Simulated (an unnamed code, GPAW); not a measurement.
## Energy-loss spectra of Ca3GeS (model structure) at finite momentum

Wanted: the plasmon energy of Ca3GeS (model structure) and how it moves with q. The cell was made here by substitution or stacking, whether or not such a phase is known. It was built so: All O replaced by S and Sn replaced by Ge in the Pm-3m structure of Ca3SnO. The cell is first relaxed with the unnamed code.

Main program and level: GPAW 26.7.0; DFT, PBE, plane-wave PAW (GPAW data sets), scalar-relativistic, RPA, finite momentum transfer.

## 1. The starting structure

The structure is cubic, space group Pm-3m (No. 221). The conventional cell has a = 4.953 Å, b = 4.953 Å, c = 4.953 Å, α = 90.00°, β = 90.00°, γ = 90.00°. Nearest to Ge lie 12 Ca at 3.50 Å. Nearest to Ca lie 2 S at 2.48 Å. Nearest to S lie 6 Ca at 2.48 Å. All O replaced by S and Sn replaced by Ge in the Pm-3m structure of Ca3SnO. Farther neighbours and most contacts between anions are not listed.

Structure file:

```cif
data_structure
_symmetry_space_group_name_H-M 'P 1'
_symmetry_Int_Tables_number 1
_cell_length_a 4.9527
_cell_length_b 4.9527
_cell_length_c 4.9527
_cell_angle_alpha 90.000
_cell_angle_beta 90.000
_cell_angle_gamma 90.000
_cell_volume 121.49
loop_
_atom_site_label
_atom_site_type_symbol
_atom_site_fract_x
_atom_site_fract_y
_atom_site_fract_z
_atom_site_occupancy
Ge1 Ge 0.00000 0.00000 0.00000 1
Ca2 Ca 0.50000 0.50000 0.00000 1
Ca3 Ca 0.50000 0.00000 0.50000 1
Ca4 Ca 0.00000 0.50000 0.50000 1
S5 S 0.50000 0.50000 0.50000 1
```

## 2. Relaxation

Spectra hang on bond lengths, so the cell is first brought to its minimum.

This step: DFT, PBE, plane-wave PAW, default files, scalar-relativistic, relaxation (unnamed code).

The input, input.yaml:

```yaml
crystal:
  lattice:
    - [4.95270668, 0.0, 0.0]
    - [0.0, 4.95270668, 0.0]
    - [0.0, 0.0, 4.95270668]
  atoms:
    - { symbol: Ge, position: [0.0, 0.0, 0.0] }
    - { symbol: Ca, position: [0.5, 0.5, 0.0] }
    - { symbol: Ca, position: [0.5, 0.0, 0.5] }
    - { symbol: Ca, position: [0.0, 0.5, 0.5] }
    - { symbol: S, position: [0.5, 0.5, 0.5] }
kpoints:
  mp_grid: { grid: [5, 5, 5] }
scf:
  occupations: { method: fermi_dirac, width: 0.05 }
hamiltonian:
  xc: pbe
output:
  forces: true
  stress: true
relax:
  f_tol: 0.02
  max_steps: 50
  cell: {}
```

Started as:

```bash
> dft run input.yaml --threads 1 --pin off --max-ram 4096MiB --backend cpu --events-out ev --progress --plain --runs-dir out
```

Numbers of over 12 decimals in the logs are rounded to 6 here.

Output:

```text
Engine: dft, aarch64-unknown-linux-gnu
Pseudopotentials: kind: paw
Pseudopotential: Ge, paw, valence charge 14, recommended cutoff 420 eV (normal), Ge.paw
Pseudopotential: Ca, paw, valence charge 10, recommended cutoff 420 eV (normal), Ca.paw
Pseudopotential: S, paw, valence charge 6, recommended cutoff 420 eV (normal), S.paw
Functional definition: PBE
  parameter kappa = 0.804
[...]
F+E_penalty+E_count = -10652.34776962 eV   max|allowed force component| = 1.442e-29 eV/Å   (the final SCF, on the basis selected at the relaxed cell)
  cell:  # Å, volume = 145.2021 Å³
    - [5.256028, 0, 0]
    - [0, 5.256028, 0]
    - [0, 0, 5.256028]
  atoms:
    - { symbol: Ge, position: [0, 0, 0] }
    - { symbol: Ca, position: [0.5, 0.5, 0] }
    - { symbol: Ca, position: [0.5, 0, 0.5] }
    - { symbol: Ca, position: [0, 0.5, 0.5] }
    - { symbol: S, position: [0.5, 0.5, 0.5] }
[key lines of the parts left out:]
SCF converged after 5 iterations
Free energy (F): -10652.347770 eV
Fermi energy:    7.045303 eV
P = ⅓ Tr σ = 0.0020 GPa (0.020 kbar)
```

It took 19 s on 1 thread of Arm Neoverse V1, shared host; peak memory 0.39 GiB.

Step by step:

```tsv
step	energy less that of the first step (eV)	largest force component (eV/Å)	pressure (GPa)	volume (Å³)
1	0.0000	0.0000	10.02	121.49
2	-0.6085	0.0000	1.45	140.10
3	-0.6286	0.0000	0.34	143.81
4	-0.6299	0.0000	0.02	144.98
5*	-0.6327	0.0000	0.06	144.98
6	-0.6327	0.0000	0.00	145.20
7*	-0.6328	0.0000	0.00	145.20
```

Relaxation steps marked * repeat the geometry before them on a plane-wave basis chosen anew for their cell, so energy and pressure can jump there.

The run keeps the 48 symmetry operations that it works with, so distortions that break them were not tested.

```tsv
conventional cell, symmetrised	before	after	change
a (Å)	4.953	5.256	+6.1 %
b (Å)	4.953	5.256	+6.1 %
c (Å)	4.953	5.256	+6.1 %
volume (Å³/atom)	24.30	29.04	+19.5 %
```

Final coordinates:

```xyz
5
Lattice="5.2560 0.0000 0.0000 0.0000 5.2560 0.0000 0.0000 0.0000 5.2560" Properties=species:S:1:pos:R:3 pbc="T T T"
Ge    0.0000    0.0000    0.0000
Ca    2.6280    2.6280    0.0000
Ca    2.6280    0.0000    2.6280
Ca    0.0000    2.6280    2.6280
S     2.6280    2.6280    2.6280
```

The relaxation ends with a pressure of 0.00 GPa.

## 3. Ground state

The self-consistent density comes first; it also tells whether there is a gap, which decides the occupations and the need for a Drude term.

This step: DFT, PBE, plane-wave PAW (GPAW data sets), scalar-relativistic, ground state (GPAW 26.7.0).

The input, gs.py:

```python
from ase import Atoms
from ase.dft.bandgap import bandgap
from gpaw import GPAW, PW, FermiDirac

atoms = Atoms(['Ge', 'Ca', 'Ca', 'Ca', 'S'],
              cell=[[5.256027662200, 0.000000000000, 0.000000000000],
                    [0.000000000000, 5.256027662200, 0.000000000000],
                    [0.000000000000, 0.000000000000, 5.256027662200]],
              scaled_positions=[[1.000000000000, 1.000000000000, 0.000000000000],
                                [0.500000000000, 0.500000000000, 1.000000000000],
                                [0.500000000000, 0.000000000000, 0.500000000000],
                                [1.000000000000, 0.500000000000, 0.500000000000],
                                [0.500000000000, 0.500000000000, 0.500000000000]],
              pbc=[True, True, True])
atoms.calc = GPAW(mode=PW(500), xc='PBE', kpts={'size': (4, 4, 4), 'gamma': True},
                  occupations=FermiDirac(0.05), maxiter=150, txt='gs.txt')
print('energy (eV)', atoms.get_potential_energy())
print('Fermi level (eV)', atoms.calc.get_fermi_level())
print('valence electrons', atoms.calc.get_number_of_electrons())
print('gap (eV)', bandgap(atoms.calc, output=None)[0])
print('direct gap (eV)', bandgap(atoms.calc, direct=True, output=None)[0])
atoms.calc.write('gs.gpw')
```

Started as:

```bash
> OMP_NUM_THREADS=1 python gs.py
```

Output:

```text
__  _  _
 | _ |_)|_||  |
 |__||  | ||/\| - 26.7.0

Versions:
  Python: 3.12.14
  ASE:    3.29.0
  Numpy:  2.5.5
  Scipy:  1.18.1
  Libxc:  7.0.0

Input parameters:
  mode=PW(ecut=500.0),
  kpts=MonkhorstPack(size=(4, 4, 4), gamma=True),
  maxiter=150,
  occupations=Occupations(name='fermi-dirac', width=0.05, fixmagmom=False),
  xc=XC(name='PBE')

Diagonalizing LCAO Hamiltonian
Converting LCAO to pw mode
[...]
| band index |      eig [eV] | occ [0-2] |
|          0 |       -36.859 |     2.000 |
|        ... |               |           |
|         13 |        -2.371 |     2.000 |
|         14 |         0.684 |     2.000 |
[...]
|         21 |         5.244 |     0.337 |
|         22 |         5.244 |     0.337 |

No gap
No difference between direct/indirect transitions

--- standard output ---
energy (eV) -19.346918
Fermi level (eV) 5.164187
valence electrons 40.0
gap (eV) 0.0
direct gap (eV) 0.0
[key lines of the parts left out:]
Converged in 13 steps
Free energy:     -19.349617
dipole moment: (34.520753, -0.173174, 0.173505)  # |e|*Ang
```

This step gave:

```
energy       : -19.35 eV
Fermi energy : 5.164 eV
electrons    : 40
```

There are states at the Fermi level within the smearing, so the occupations stay smeared.

## 4. Bands for the response

At the fixed density, many empty bands are solved on the mesh of the response, since the spectrum sums over them.

This step: DFT, PBE, plane-wave PAW (GPAW data sets), scalar-relativistic, bands at fixed density (GPAW 26.7.0).

The input, nscf.py:

```python
from ase.dft.bandgap import bandgap
from gpaw import GPAW, FermiDirac

calc = GPAW('gs.gpw').fixed_density(kpts={'size': (6, 6, 6), 'gamma': True}, nbands=73, convergence={'bands': 67},
                                    occupations=FermiDirac(0.05), txt='nscf.txt')
print('gap (eV)', bandgap(calc, output=None)[0])
print('direct gap (eV)', bandgap(calc, direct=True, output=None)[0])
print('top band over the Fermi level (eV)', min(calc.get_eigenvalues(kpt=k)[66] for k in range(len(calc.get_ibz_k_points()))) - calc.get_fermi_level())
calc.write('full.gpw', mode='all')
```

Started as:

```bash
> OMP_NUM_THREADS=1 python nscf.py
```

Output:

```text
Diagonalizing LCAO Hamiltonian
Converting LCAO to pw mode
convergence criteria:
- Maximum integral of absolute [eigenst]ate change: 4e-08 eV^2 / valence electron
maximum number of iterations: 150

SCF iterations
|iter     |      energy | eigst |  dens |
|iter:   1||             | +3.56 |       |
|iter:   2||             | +2.27 |       |
|iter:   3||             | +1.17 |       |
[...]
|iter:  17||             | -6.86 |       |
|iter:  18||             | -7.30 |       |
|iter:  19||             | -7.71c|       |
SCF steps: 19
  __  _  _
 | _ |_)|_||  |
 |__||  | ||/\| - 26.7.0

Versions:
  Python: 3.12.14
  ASE:    3.29.0
  Numpy:  2.5.5
  Scipy:  1.18.1
  Libxc:  7.0.0

Input parameters:
  mode=PW(ecut=500.0),
  convergence={'bands': 67},
  gpts=array([28, 28, 28]),
  kpts=MonkhorstPack(size=(6, 6, 6), gamma=True),
  maxiter=150,
  nbands=73,
  occupations=Occupations(name='fermi-dirac', width=0.05, fixmagmom=False),
  parallel={},
  xc=XC(name='PBE')

--- standard output ---
gap (eV) 0.0
direct gap (eV) 0.0
top band over the Fermi level (eV) 17.047045
```

## 5. Loss at finite momentum

At finite momentum transfer the loss function −Im 1/ε shows plasmons and single-particle transitions.

This step: DFT, PBE, plane-wave PAW (GPAW data sets), scalar-relativistic, RPA, finite momentum transfer (GPAW 26.7.0).

The input, eels.py:

```python
import numpy as np
from gpaw.response.df import DielectricFunction

df = DielectricFunction('full.gpw', frequencies={'type': 'nonlinear', 'domega0': 0.03, 'omega2': 8},
                        ecut=60,
                        eta=0.15,
                        nbands=67,
                        txt='df.txt')
for i, q_c in enumerate([[0.1666666667, 0.0000000000, 0.0000000000], [0.3333333333, 0.0000000000, 0.0000000000], [0.5000000000, 0.0000000000, 0.0000000000]]):
    df.get_eels_spectrum(xc='RPA', q_c=np.array(q_c), filename=f'eels_{i}.csv')
```

Started as:

```bash
> OMP_NUM_THREADS=1 python eels.py
```

Output:

```text
Using integrator: PointIntegrator
NonLinearFrequencyDescriptor(from 0.000 to 61.537 eV, 491 points)
Nonperiodic BCs:  [False False False]
Using integrator: PointIntegrator
NonLinearFrequencyDescriptor(from 0.000 to 61.537 eV, 491 points)
Nonperiodic BCs:  [False False False]
Using integrator: PointIntegrator

Calculating chi0 body with:
    Ground state adapter containing:
    Number of spins: 1
    Number of kpoints: 216
    Number of irreducible kpoints: 20
    Number of completely occupied states: 17
    Number of partially occupied states: 26

    Linear response parametrization:
    q_c: [0.1666666667, 0.0, 0.0]
    Number of frequency points: 491
    Planewave cutoff: 60.0
    Number of bands: 67
    Number of planewaves: 155
    Broadening (eta): 0.15

Integrating chi0 body.

Symmetries of q_c:
    Direct symmetries (Uq -> q): 8
    Indirect symmetries (TUq -> q): 0
In total 8 allowed symmetries.

60 groups of equivalent kpoints. 72.222222% reduction.

Integral kind: spectral function
```

Numbers from this step:

* centre of weight of the strongest loss peak in the window: 12.38 eV

The momentum lies along (1.00, 0.00, 0.00); shown as far as the bands summed reach, 17 eV; sum at mesh points, not converged in k. Table of loss function −Im 1/ε(q,E) by energy loss; read off at these points:

```tsv
energy loss (eV)	q = 0.20 Å⁻¹	q = 0.40 Å⁻¹	q = 0.60 Å⁻¹
0.00	0	0	0
0.50	0.0141	0.00705	0.00449
1.00	0.0297	0.0232	0.0231
1.50	0.0427	0.0435	0.0385
2.00	0.0720	0.0582	0.0669
2.50	0.0869	0.0719	0.0791
3.00	0.121	0.111	0.107
3.50	0.141	0.137	0.144
4.00	0.210	0.172	0.152
4.50	0.259	0.188	0.156
5.00	0.229	0.217	0.171
5.50	0.302	0.267	0.250
6.00	0.448	0.416	0.383
6.50	0.555	0.562	0.439
7.00	0.545	0.437	0.448
7.50	0.472	0.560	0.485
8.00	0.429	0.492	0.513
8.50	0.522	0.559	0.577
9.00	0.559	0.616	0.570
9.50	0.726	0.790	0.632
10.00	0.932	0.757	0.759
10.17	1.10	0.728	0.819
10.50	0.892	0.771	0.780
11.00	0.971	0.959	0.860
11.50	1.37	1.48	1.19
12.00	1.80	1.47	1.09
12.42	2.43	1.68	1.42
12.50	2.28	1.69	1.49
12.67	1.92	1.74	1.40
13.00	1.56	1.29	1.09
13.50	1.07	1.25	1.11
14.00	1.08	1.15	0.934
14.50	0.995	0.998	1.01
15.00	0.782	0.800	0.790
15.50	0.638	0.676	0.656
16.00	0.529	0.551	0.692
16.50	0.483	0.534	0.659
```

The loss function −Im 1/ε(q,E) (q = 0.20 Å⁻¹) has its highest peak at 12.4 eV.

## 6. Summary of results

```
centre of weight of the strongest loss peak in the window (loss at finite momentum, q = 0.20 per Å) : 12.4 eV
```

At q = 0.20 Å⁻¹ the loss function has distinct maxima near 6.4 eV, 10.2 eV, 12.4 eV and 14.2 eV. Loss at finite momentum: the centre of weight of the main loss peak, taken over the points above half height, moves from 12.4 eV at q = 0.20 Å⁻¹ to 12.7 eV at 0.60 Å⁻¹. Heights and fine structure depend on the k-mesh and the broadening typed. The window ends at 17 eV, and stronger loss can lie above it. 

[Machine, clock and banner lines and Python warnings are left out of the logs.]

[Logs are printed without paths, hosts, clocks, repeated set-up lines and the standing remarks that a program may print on its own settings, such as how far it seeks lower states.]

[Hosts, paths, dates, database ids (printed as entryN), source tags and the programs' standing remarks are cut or masked in the printed files.]
